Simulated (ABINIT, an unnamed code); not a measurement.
# BeS (F-43m): G0W0 with ABINIT, start to end, part 2 of 3

Aim: the G0W0 gap of BeS (F-43m) on PBE, step by step.

ABINIT 10.8.3.22 (patched build); PBE and many-body steps on it, plane waves. Known limits of the many-body steps: not at the basis limit; coarse k mesh.

So far. Step 2 (Ground state): The gap is indirect, with the least direct gap 2.55 eV higher.

The database entry behind the starting cell differs from later determinations by our own check (0.1 to 0.3 % short, probably kX units), so it need not match the best structure at ambient conditions.

**3. Bands along the symmetry lines**

Level of this step: DFT, PBE, plane waves, norm-conserving pseudopotentials (ABINIT).

Levels along a band path, at the cheap level, show where the edges lie and whether the meshes to come will hold them.

The input, run.abi:

```
acell 3*1.0 Angstrom
rprim 
  0.000000000000 2.425000000000 2.425000000000
  2.425000000000 -0.000000000000 2.425000000000
  2.425000000000 2.425000000000 -0.000000000000
ntypat 2
znucl 4 16
natom 2
typat 1 2
xred 
  0.000000000000 0.000000000000 0.000000000000
  0.250000000000 0.250000000000 0.250000000000
pp_dirpath "pseudos"
pseudos "Be.upf, S.upf"
ecut 38
iscf -2
irdden 1
kptopt 0
nkpt 50
kpt 
  0.00000000 0.00000000 0.00000000
  -0.06250000 -0.06250000 0.00000000
  -0.12500000 -0.12500000 0.00000000
  -0.18750000 -0.18750000 0.00000000
  -0.25000000 -0.25000000 0.00000000
  -0.31250000 -0.31250000 0.00000000
  -0.37500000 -0.37500000 0.00000000
  -0.43750000 -0.43750000 0.00000000
  -0.50000000 -0.50000000 0.00000000
  -0.48437500 -0.48437500 0.03125000
  -0.46875000 -0.46875000 0.06250000
  -0.45312500 -0.45312500 0.09375000
  -0.43750000 -0.43750000 0.12500000
  -0.42187500 -0.42187500 0.15625000
  -0.40625000 -0.40625000 0.18750000
  -0.39062500 -0.39062500 0.21875000
  -0.37500000 -0.37500000 0.25000000
  -0.37500000 0.00000000 0.37500000
  -0.32812500 0.00000000 0.32812500
  -0.28125000 0.00000000 0.28125000
  -0.23437500 0.00000000 0.23437500
  -0.18750000 0.00000000 0.18750000
  -0.14062500 0.00000000 0.14062500
  -0.09375000 0.00000000 0.09375000
  -0.04687500 0.00000000 0.04687500
  0.00000000 0.00000000 0.00000000
  0.00000000 0.00000000 0.06250000
  0.00000000 0.00000000 0.12500000
  0.00000000 0.00000000 0.18750000
  0.00000000 0.00000000 0.25000000
  0.00000000 0.00000000 0.31250000
  0.00000000 0.00000000 0.37500000
  0.00000000 0.00000000 0.43750000
  -0.00000000 -0.00000000 0.50000000
  -0.06250000 -0.03125000 0.46875000
  -0.12500000 -0.06250000 0.43750000
  -0.18750000 -0.09375000 0.40625000
  -0.25000000 -0.12500000 0.37500000
  -0.31250000 -0.15625000 0.34375000
  -0.37500000 -0.18750000 0.31250000
  -0.43750000 -0.21875000 0.28125000
  -0.50000000 -0.25000000 0.25000000
  -0.50000000 -0.28125000 0.21875000
  -0.50000000 -0.31250000 0.18750000
  -0.50000000 -0.34375000 0.15625000
  -0.50000000 -0.37500000 0.12500000
  -0.50000000 -0.40625000 0.09375000
  -0.50000000 -0.43750000 0.06250000
  -0.50000000 -0.46875000 0.03125000
  -0.50000000 -0.50000000 0.00000000
istwfk *1
nband 12
nbdbuf 2
tolwfr 1e-08
nstep 40
prtwf 0
prtvol 0
indata_prefix "in"
outdata_prefix "out"
tmpdata_prefix "tmp"
```

On the command line:

```
> abinit run.abi > log
```

Numbers of over 12 decimals in the logs are rounded to 6 here.

The log of the run:

```text
.Version 10.8.3.22 of ABINIT. v10.8.2 released Aug 2026.

 Symmetries : space group F-4 3 m (#216); Bravais cF (face-center cubic)
[... echo of the input left out ...]
== DATASET  1 ==================================================================
-   mpi_nproc: 1, omp_nthreads: -1 (-1 if OMP is not activated)

--- !DatasetInfo
iteration_state: {dtset: 1, }
dimensions: {natom: 2, nkpt: 50, mband: 12, nsppol: 1, nspinor: 1, nspden: 1, mpw: 2180, }
cutoff_energies: {ecut:  38.0, pawecutdg:  -1.0, }
electrons: {nelect:   1.00000000E+01, charge:   0.00000000E+00, occopt:   1.00000000E+00, tsmear:   1.00000000E-02, }

 Real(R)+Recip(G) space primitive vectors, cartesian coordinates (Bohr,Bohr^-1):
 R(1)=  0.0000000  4.5825859  4.5825859  G(1)= -0.1091087  0.1091087  0.1091087
 R(2)=  4.5825859  0.0000000  4.5825859  G(2)=  0.1091087 -0.1091087  0.1091087
 R(3)=  4.5825859  4.5825859  0.0000000  G(3)=  0.1091087  0.1091087 -0.1091087
 Unit cell volume ucvol=  1.9246946E+02 bohr^3
 Angles (23,13,12)=  6.00000000E+01  6.00000000E+01  6.00000000E+01 degrees

 getcut: wavevector=  0.0000  0.0000  0.0000  ngfft=  36  36  36
         ecut(hartree)=     38.000   => boxcut(ratio)=   2.00180

--- Pseudopotential description ------------------------------------------------
- Be Generated using ONCVPSP code by D. R. Hamann
-  4.00000   4.00000  171031                  znucl, zion, pspdat
12 -101130 1 -1 1358                          pspcod,pspxc,lmax,lloc,mmax
     nproj     2     2     0
  pspatm : epsatm=    3.09777737
         --- l  ekb(1:nproj) -->
             0   -6.963791   -2.566656
             1   -2.597416   -0.573818
 pspatm: atomic psp has been read  and splines computed

- S Generated using ONCVPSP code by D. R. Hamann
- 16.00000   6.00000  171031                  znucl, zion, pspdat
12 -101130 2 -1 1146                          pspcod,pspxc,lmax,lloc,mmax
     nproj     2     2     2
  pspatm : epsatm=    9.01821529
         --- l  ekb(1:nproj) -->
             0    6.763951    0.574108
[...]
pspatm: atomic psp has been read  and splines computed

--------------------------------------------------------------------------------

================================================================================
 prteigrs : about to open file out_EIG
 Non-SCF case, kpt    1 (  0.00000  0.00000  0.00000), residuals and eigenvalues=
  5.03E-09  3.05E-09  1.37E-09  4.81E-09  6.29E-09  1.76E-09  2.63E-09  4.09E-09
  2.33E-09  4.48E-09  5.33E-09  1.71E-06
 -3.4963E+00 -3.6259E-01  1.4045E-01  1.4045E-01  1.4045E-01  3.4860E-01
  3.4860E-01  3.4860E-01  3.5691E-01  6.0540E-01  6.0540E-01  6.8921E-01
 Non-SCF case, kpt    2 ( -0.06250 -0.06250  0.00000), residuals and eigenvalues=
  2.80E-09  7.91E-09  3.81E-09  9.03E-09  9.62E-09  9.61E-09  3.35E-09  6.05E-09
  1.96E-09  4.30E-09  9.13E-09  4.83E-07
 -3.4963E+00 -3.6040E-01  1.3025E-01  1.3428E-01  1.3428E-01  3.4211E-01
[...]
Non-SCF case, kpt    3 ( -0.12500 -0.12500  0.00000), residuals and eigenvalues=
  7.04E-09  1.85E-09  4.99E-09  3.28E-09  4.45E-09  2.59E-09  2.36E-09  3.84E-09
  2.06E-09  4.54E-09  9.82E-09  1.06E-06
[...]
Non-SCF case, kpt   49 ( -0.50000 -0.46875  0.03125), residuals and eigenvalues=
[...]
Non-SCF case, kpt   50 ( -0.50000 -0.50000  0.00000), residuals and eigenvalues=
[...]
-3.4963E+00 -2.8364E-01 -4.3696E-02  4.3492E-02  4.3492E-02  2.5487E-01
  3.2119E-01  6.0865E-01  6.0865E-01  7.1239E-01  7.2915E-01  7.5343E-01

--- !ResultsGS
iteration_state: {dtset: 1, }
comment   : Summary of ground state results
lattice_vectors:
- [  0.0000000,   4.5825859,   4.5825859, ]
- [  4.5825859,  -0.0000000,   4.5825859, ]
- [  4.5825859,   4.5825859,  -0.0000000, ]
lattice_lengths: [   6.48076,    6.48076,    6.48076, ]
lattice_angles: [ 60.000,  60.000,  60.000, ] # degrees, (23, 13, 12)
lattice_volume:   1.9246946E+02
convergence: {deltae:  0.000E+00, res2:  0.000E+00, residm:  9.989E-09, diffor:  0.000E+00, }
etotal    :  -2.50699179E+01
entropy   :   0.00000000E+00
fermie    :   1.40452550E-01
cartesian_stress_tensor: null
pressure_GPa: null
xred      :
- [  0.0000E+00,   0.0000E+00,   0.0000E+00, Be]
- [  2.5000E-01,   2.5000E-01,   2.5000E-01,  S]
cartesian_forces: null
force_length_stats: {min: null, max: null, mean: null, }

 Integrated electronic density in atomic spheres:
 ------------------------------------------------
 Atom  Sphere_radius  Integrated_density
[...]
================================================================================

 ----iterations are completed or convergence reached----

 Mean square residual over all n,k,spin=   46.529E-10; max=  99.888E-10
 reduced coordinates (array xred) for    2 atoms
       0.000000000000      0.000000000000      0.000000000000
       0.250000000000      0.250000000000      0.250000000000

 cartesian coordinates (angstrom) at end:
[...]
length scales=  1.889726125908  1.889726125908  1.889726125908 bohr
              =  1.000000000000  1.000000000000  1.000000000000 angstroms
 prteigrs : about to open file out_EIG
 Eigenvalues (hartree) for nkpt=  50  k points:
 kpt#   1, nband= 12, wtk=  1.00000, kpt=  0.0000  0.0000  0.0000 (reduced coord)
[...]
kpt#   2, nband= 12, wtk=  1.00000, kpt= -0.0625 -0.0625  0.0000 (reduced coord)
[...]
kpt#   3, nband= 12, wtk=  1.00000, kpt= -0.1250 -0.1250  0.0000 (reduced coord)
[...]
kpt#  49, nband= 12, wtk=  1.00000, kpt= -0.5000 -0.4687  0.0313 (reduced coord)
  -3.49633   -0.28357   -0.04313    0.04219    0.04231    0.25804    0.32376    0.60522
   0.60548    0.70512    0.71640    0.75108
 kpt#  50, nband= 12, wtk=  1.00000, kpt= -0.5000 -0.5000  0.0000 (reduced coord)
  -3.49633   -0.28364   -0.04370    0.04349    0.04349    0.25487    0.32119    0.60865
   0.60865    0.71239    0.72915    0.75343

== END DATASET(S) ==============================================================
================================================================================

 -outvars: echo values of variables after computation  --------
            nband          12
             nkpt          50
          spgroup         216
 [... the other variables as echoed above ...]

 Calculation completed.
```

Numbers from this step:

| Property | Result |
| --- | --- |
| gap | 3.114 eV |
| k of the valence top | 0, 0, 0 |
| k of the conduction bottom | -0.5, -0.5, 0 |
| least direct gap | 5.655 eV |

The gap is 3.114 eV, as in the run before at this level.

Electronic bands along the path, in eV, zero at the top of the highest filled band; v1 is the highest filled band, c1 the lowest empty one:

```tsv
point	v4	v3	v2	v1	c1	c2	c3	c4
Γ	-13.69	0.00	0.00	0.00	5.66	5.66	5.66	5.89
halfway	-12.80	-2.73	-1.61	-1.61	4.45	6.60	8.69	8.69
X	-11.54	-5.01	-2.64	-2.64	3.11	4.92	12.74	12.74
halfway	-11.53	-4.89	-3.19	-2.52	3.64	5.54	11.99	12.28
U	-11.55	-4.55	-4.09	-2.19	4.36	7.50	10.53	11.34
jump to K	-11.55	-4.55	-4.09	-2.19	4.36	7.50	10.53	11.34
halfway	-12.73	-3.52	-2.14	-0.59	6.32	6.89	7.23	8.66
Γ	-13.69	0.00	0.00	0.00	5.66	5.66	5.66	5.89
halfway	-13.02	-3.30	-0.60	-0.60	5.56	6.56	6.56	9.27
L	-12.08	-5.78	-1.03	-1.03	5.48	6.55	6.55	11.22
halfway	-11.81	-5.25	-2.77	-1.84	6.09	6.58	9.11	10.48
W	-11.49	-4.24	-3.86	-3.34	6.46	8.08	8.44	8.84
halfway	-11.51	-4.77	-3.12	-3.02	4.35	5.95	11.09	11.35
X	-11.54	-5.01	-2.64	-2.64	3.11	4.92	12.74	12.74
```

The electronic bands as a text plot (rows in eV, shown from -8.0 to 9.1 only):

```
    8.8 |     ++            +++++                     +  +++
    8.0 |                     ++ ++        +         +   ++
    7.3 |  +++            +   +++  ++    ++         +   +  ++
    6.6 | +++ ++         +      ++++++  +  +++++++++++++ ++
    5.9 |++     ++      +     ++ ++++++++++++     +++++++  +++
    5.2 | ++++    ++++++   +++               +++++            +++
    4.5 |     ++         ++                                  +
    3.8 |       +++    ++                                     ++
    3.1 |          ++++                                         +
    2.3 |
    1.6 |
    0.9 |
    0.2 |*                         ******
   -0.5 | ***                   ******  *******
   -1.2 |  ***              **** ****    **    *******
   -1.9 |    *****       ***    *          *        ****
   -2.7 |     **  *******     ** **                   * *     ***
   -3.4 |       **     **   **  *           *          *******
   -4.1 |         *      ***  **             **          ***
   -4.8 |          ***********                 *       **   *****
   -5.5 |                                       *******
   -6.2 |
   -6.9 |
   -7.6 |
         Γ           X  U|K            Γ         L        W     X
```

**4. Empty states on the mesh, 4×4×4 mesh, 34 bands**

The sums over transitions need many empty states on a uniform mesh; this step solves for them.

The input, run.abi:

```
acell 3*1.0 Angstrom
rprim 
  0.000000000000 2.425000000000 2.425000000000
  2.425000000000 -0.000000000000 2.425000000000
  2.425000000000 2.425000000000 -0.000000000000
ntypat 2
znucl 4 16
natom 2
typat 1 2
xred 
  0.000000000000 0.000000000000 0.000000000000
  0.250000000000 0.250000000000 0.250000000000
pp_dirpath "pseudos"
pseudos "Be.upf, S.upf"
ecut 38
ngkpt 4 4 4
nshiftk 1
shiftk 0 0 0
kptopt 1
chksymbreak 0
iscf -2
irdden 1
istwfk *1
nband 34
nbdbuf 4
tolwfr 1e-09
nstep 60
prtvol 0
indata_prefix "in"
outdata_prefix "out"
tmpdata_prefix "tmp"
```

On the command line:

```
> abinit run.abi > log
```

The log of the run:

```text
.Version 10.8.3.22 of ABINIT. v10.8.2 released Aug 2026.

 Symmetries : space group F-4 3 m (#216); Bravais cF (face-center cubic)
[... echo of the input left out ...]
== DATASET  1 ==================================================================
-   mpi_nproc: 1, omp_nthreads: -1 (-1 if OMP is not activated)

--- !DatasetInfo
iteration_state: {dtset: 1, }
dimensions: {natom: 2, nkpt: 8, mband: 34, nsppol: 1, nspinor: 1, nspden: 1, mpw: 2180, }
cutoff_energies: {ecut:  38.0, pawecutdg:  -1.0, }
electrons: {nelect:   1.00000000E+01, charge:   0.00000000E+00, occopt:   1.00000000E+00, tsmear:   1.00000000E-02, }

 Real(R)+Recip(G) space primitive vectors, cartesian coordinates (Bohr,Bohr^-1):
 R(1)=  0.0000000  4.5825859  4.5825859  G(1)= -0.1091087  0.1091087  0.1091087
 R(2)=  4.5825859  0.0000000  4.5825859  G(2)=  0.1091087 -0.1091087  0.1091087
 R(3)=  4.5825859  4.5825859  0.0000000  G(3)=  0.1091087  0.1091087 -0.1091087
 Unit cell volume ucvol=  1.9246946E+02 bohr^3
 Angles (23,13,12)=  6.00000000E+01  6.00000000E+01  6.00000000E+01 degrees

 getcut: wavevector=  0.0000  0.0000  0.0000  ngfft=  36  36  36
         ecut(hartree)=     38.000   => boxcut(ratio)=   2.00180

--- Pseudopotential description ------------------------------------------------
- Be Generated using ONCVPSP code by D. R. Hamann
-  4.00000   4.00000  171031                  znucl, zion, pspdat
12 -101130 1 -1 1358                          pspcod,pspxc,lmax,lloc,mmax
     nproj     2     2     0
  pspatm : epsatm=    3.09777737
         --- l  ekb(1:nproj) -->
             0   -6.963791   -2.566656
             1   -2.597416   -0.573818
 pspatm: atomic psp has been read  and splines computed

- S Generated using ONCVPSP code by D. R. Hamann
- 16.00000   6.00000  171031                  znucl, zion, pspdat
12 -101130 2 -1 1146                          pspcod,pspxc,lmax,lloc,mmax
     nproj     2     2     2
  pspatm : epsatm=    9.01821529
         --- l  ekb(1:nproj) -->
             0    6.763951    0.574108
[...]
pspatm: atomic psp has been read  and splines computed

--------------------------------------------------------------------------------

================================================================================
 prteigrs : about to open file out_EIG
 Non-SCF case, kpt    1 (  0.00000  0.00000  0.00000), residuals and eigenvalues=
  7.65E-11  2.41E-10  1.14E-10  2.73E-10  5.32E-10  1.10E-10  1.85E-10  3.68E-10
  9.60E-11  1.27E-10  4.64E-10  4.06E-10  6.55E-11  5.51E-10  9.03E-10  1.07E-10
  1.80E-10  3.19E-10  7.08E-10  1.03E-10  1.01E-10  4.79E-10  3.46E-10  4.84E-10
[...]
1.24E-08  3.25E-10
 -3.4963E+00 -3.6259E-01  1.4045E-01  1.4045E-01  1.4045E-01  3.4860E-01
  3.4860E-01  3.4860E-01  3.5691E-01  6.0540E-01  6.0540E-01  6.8921E-01
  7.4886E-01  7.4886E-01  7.4886E-01  9.3957E-01  1.1893E+00  1.1893E+00
  1.1893E+00  1.3611E+00  1.3611E+00  1.3611E+00  1.4033E+00  1.4033E+00
  1.6207E+00  1.6207E+00  1.6207E+00  1.9593E+00  1.9593E+00  1.9593E+00
  1.9681E+00  1.9715E+00  1.9715E+00  2.0288E+00
 prteigrs : prtvol=0 or 1, do not print more k-points.

--- !ResultsGS
iteration_state: {dtset: 1, }
comment   : Summary of ground state results
lattice_vectors:
- [  0.0000000,   4.5825859,   4.5825859, ]
- [  4.5825859,  -0.0000000,   4.5825859, ]
- [  4.5825859,   4.5825859,  -0.0000000, ]
lattice_lengths: [   6.48076,    6.48076,    6.48076, ]
lattice_angles: [ 60.000,  60.000,  60.000, ] # degrees, (23, 13, 12)
lattice_volume:   1.9246946E+02
convergence: {deltae:  0.000E+00, res2:  0.000E+00, residm:  9.980E-10, diffor:  0.000E+00, }
etotal    :  -2.50699179E+01
entropy   :   0.00000000E+00
fermie    :   1.40452550E-01
cartesian_stress_tensor: null
pressure_GPa: null
xred      :
- [  0.0000E+00,   0.0000E+00,   0.0000E+00, Be]
- [  2.5000E-01,   2.5000E-01,   2.5000E-01,  S]
cartesian_forces: null
force_length_stats: {min: null, max: null, mean: null, }

 Integrated electronic density in atomic spheres:
 ------------------------------------------------
 Atom  Sphere_radius  Integrated_density
[...]
================================================================================

 ----iterations are completed or convergence reached----

 Mean square residual over all n,k,spin=   40.295E-11; max=  99.797E-11
 reduced coordinates (array xred) for    2 atoms
       0.000000000000      0.000000000000      0.000000000000
       0.250000000000      0.250000000000      0.250000000000

 cartesian coordinates (angstrom) at end:
    1      0.000000     0.000000     0.000000
    2      1.212500     1.212500     1.212500
 length scales=  1.889726125908  1.889726125908  1.889726125908 bohr
              =  1.000000000000  1.000000000000  1.000000000000 angstroms
 prteigrs : about to open file out_EIG
 Eigenvalues (hartree) for nkpt=   8  k points:
 kpt#   1, nband= 34, wtk=  0.01563, kpt=  0.0000  0.0000  0.0000 (reduced coord)
[...]
1.18935    1.18935    1.18935    1.36106    1.36106    1.36106    1.40327    1.40327
   1.62066    1.62066    1.62066    1.95925    1.95925    1.95925    1.96813    1.97148
   1.97148    2.02882
 prteigrs : prtvol=0 or 1, do not print more k-points.

== END DATASET(S) ==============================================================
================================================================================

 -outvars: echo values of variables after computation  --------
            nband          34
             nkpt           8
          spgroup         216
 [... the other variables as echoed above ...]

 Calculation completed.
```

Numbers from this step:

| Property | Result |
| --- | --- |
| gap | 3.114 eV |
| k of the valence top | 0, 0, 0 |
| k of the conduction bottom | 0.5, 0.5, 0 |
| least direct gap | 5.664 eV |
| k points computed | 8 |
| lowest point of the top converged band, above the valence top | 42.64 eV |

On this mesh the gap is 3.114 eV.

**5. Screening, 4×4×4 mesh, 30 bands, screening to 119.7 eV**

The RPA dielectric matrix is built and inverted for each q.

This step: RPA screening on PBE, plane waves, norm-conserving pseudopotentials.

run.abi: that of step 4 with these lines changed.

```diff
@@ -20,10 +20,11 @@
 chksymbreak 0
-iscf -2
-irdden 1
 istwfk *1
-nband 34
-nbdbuf 4
-tolwfr 1e-09
-nstep 60
-prtvol 0
+occopt 1
+irdwfk 1
+optdriver 3
+nband 30
+ecuteps 4.4
+inclvkb 2
+awtr 1
+symchi 1
 indata_prefix "in"
```

On the command line:

```
> abinit run.abi > log
```

The log of the run:

```text
.Version 10.8.3.22 of ABINIT. v10.8.2 released Aug 2026.

 Symmetries : space group F-4 3 m (#216); Bravais cF (face-center cubic)
[... echo of the input left out ...]
== DATASET  1 ==================================================================
-   mpi_nproc: 1, omp_nthreads: -1 (-1 if OMP is not activated)

--- !DatasetInfo
iteration_state: {dtset: 1, }
dimensions: {natom: 2, nkpt: 8, mband: 30, nsppol: 1, nspinor: 1, nspden: 1, mpw: 2180, }
cutoff_energies: {ecut:  38.0, pawecutdg:  -1.0, }
electrons: {nelect:   1.00000000E+01, charge:   0.00000000E+00, occopt:   1.00000000E+00, tsmear:   1.00000000E-02, }

 SCREENING: Calculation of the susceptibility and dielectric matrices

 Based on a program developped by R.W. Godby, V. Olevano, G. Onida, and L. Reining.
 Incorporated in ABINIT by V. Olevano, G.-M. Rignanese, and M. Torrent.
.Using double precision arithmetic ; gwpc =  8

[... cell and pseudopotentials left out ...]
--------------------------------------------------------------------------------

 ==== K-mesh for the wavefunctions ====
 Number of points in the irreducible wedge :     8
[... list of points left out ...]
 Together with 24 symmetry operations and time-reversal symmetry
 yields    64 points in the full Brillouin Zone.

 ==== Q-mesh for the screening function ====
 Number of points in the irreducible wedge :     8
[... list of points left out ...]
 Together with 24 symmetry operations and time-reversal symmetry
 yields    64 points in the full Brillouin Zone.

 setmesh: FFT mesh size selected  =    24x   24x   24
          total number of points  =        13824

 vcoul_init : cutoff-mode = AUXILIARY_FUNCTION
 q-points for optical limit:   1
     1)      0.000010    0.000020    0.000030

- screening: taking advantage of time-reversal symmetry
- Maximum band index for partially occupied states nbvw = 5
- Remaining bands to be divided among processors   nbcw = 25
- Number of bands treated by each node ~25

 Number of electrons calculated from density =   10.0000; Expected =   10.0000
 average of density, n =  0.051956
 r_s =    1.6625
 omega_plasma =   21.9874 [eV]

 calculating chi0 at frequencies [eV] :
  1    0.000000E+00    0.000000E+00
  2    0.000000E+00    2.198744E+01

--------------------------------------------------------------------------------
  q-point number  1        q = ( 0.000000, 0.000000, 0.000000) [r.l.u.]
--------------------------------------------------------------------------------
[... chi0 elements left out ...]
 For q-point:  0.000010 0.000020 0.000030
  dielectric constant =   5.7336
  dielectric constant without local fields =   6.6322

  Average fulfillment of the sum rule on Im[epsilon] for q-point    1 :     53.85  [%]
[... wings left out ...]
  q-point number  2        q = ( 0.250000, 0.000000, 0.000000) [r.l.u.]
--------------------------------------------------------------------------------
[... chi0 elements left out ...]
  Average fulfillment of the sum rule on Im[epsilon] for q-point    2 :     71.49  [%]

 [... 6 further q-points ...]
```

Numbers from this step:

```yaml
eps_infinity_with_local_fields_on_this_mesh_along_the_program_s_q_direction: 5.734
the_same_without_local_fields: 6.632
plasma_frequency: 21.99 eV
plane_waves_in_the_screening_matrix: 65
```

Local fields lower ε∞ by 14 %. On a Γ-centred mesh this coarse the value itself is usually too large, while a short band sum pulls it down.

[end of part 2 of 3]

[Paths, hosts, dates, memory and timing lines, banners, echoed tables and standing remarks are left out of the program output.]

[Logs are printed without paths, hosts, clocks, repeated set-up lines and the standing remarks that a program may print on its own settings, such as how far it seeks lower states.]

[Runs of the session that timed out or met a known fault of the program may be left out.]

[Hosts, paths, dates, database ids (printed as entryN), source tags and the programs' standing remarks are cut or masked in the printed files.]

[G0W0 gaps are taken among the corrected bands and points alone; a level outside them can change the order at an edge.]

[Where the unnamed code stands beside ABINIT at settings called matched, ABINIT's density can come from a denser mesh and the files from another edition; pairs whose starting gaps differed by over 0.03 eV were left out, so agreement reads better than it is.]
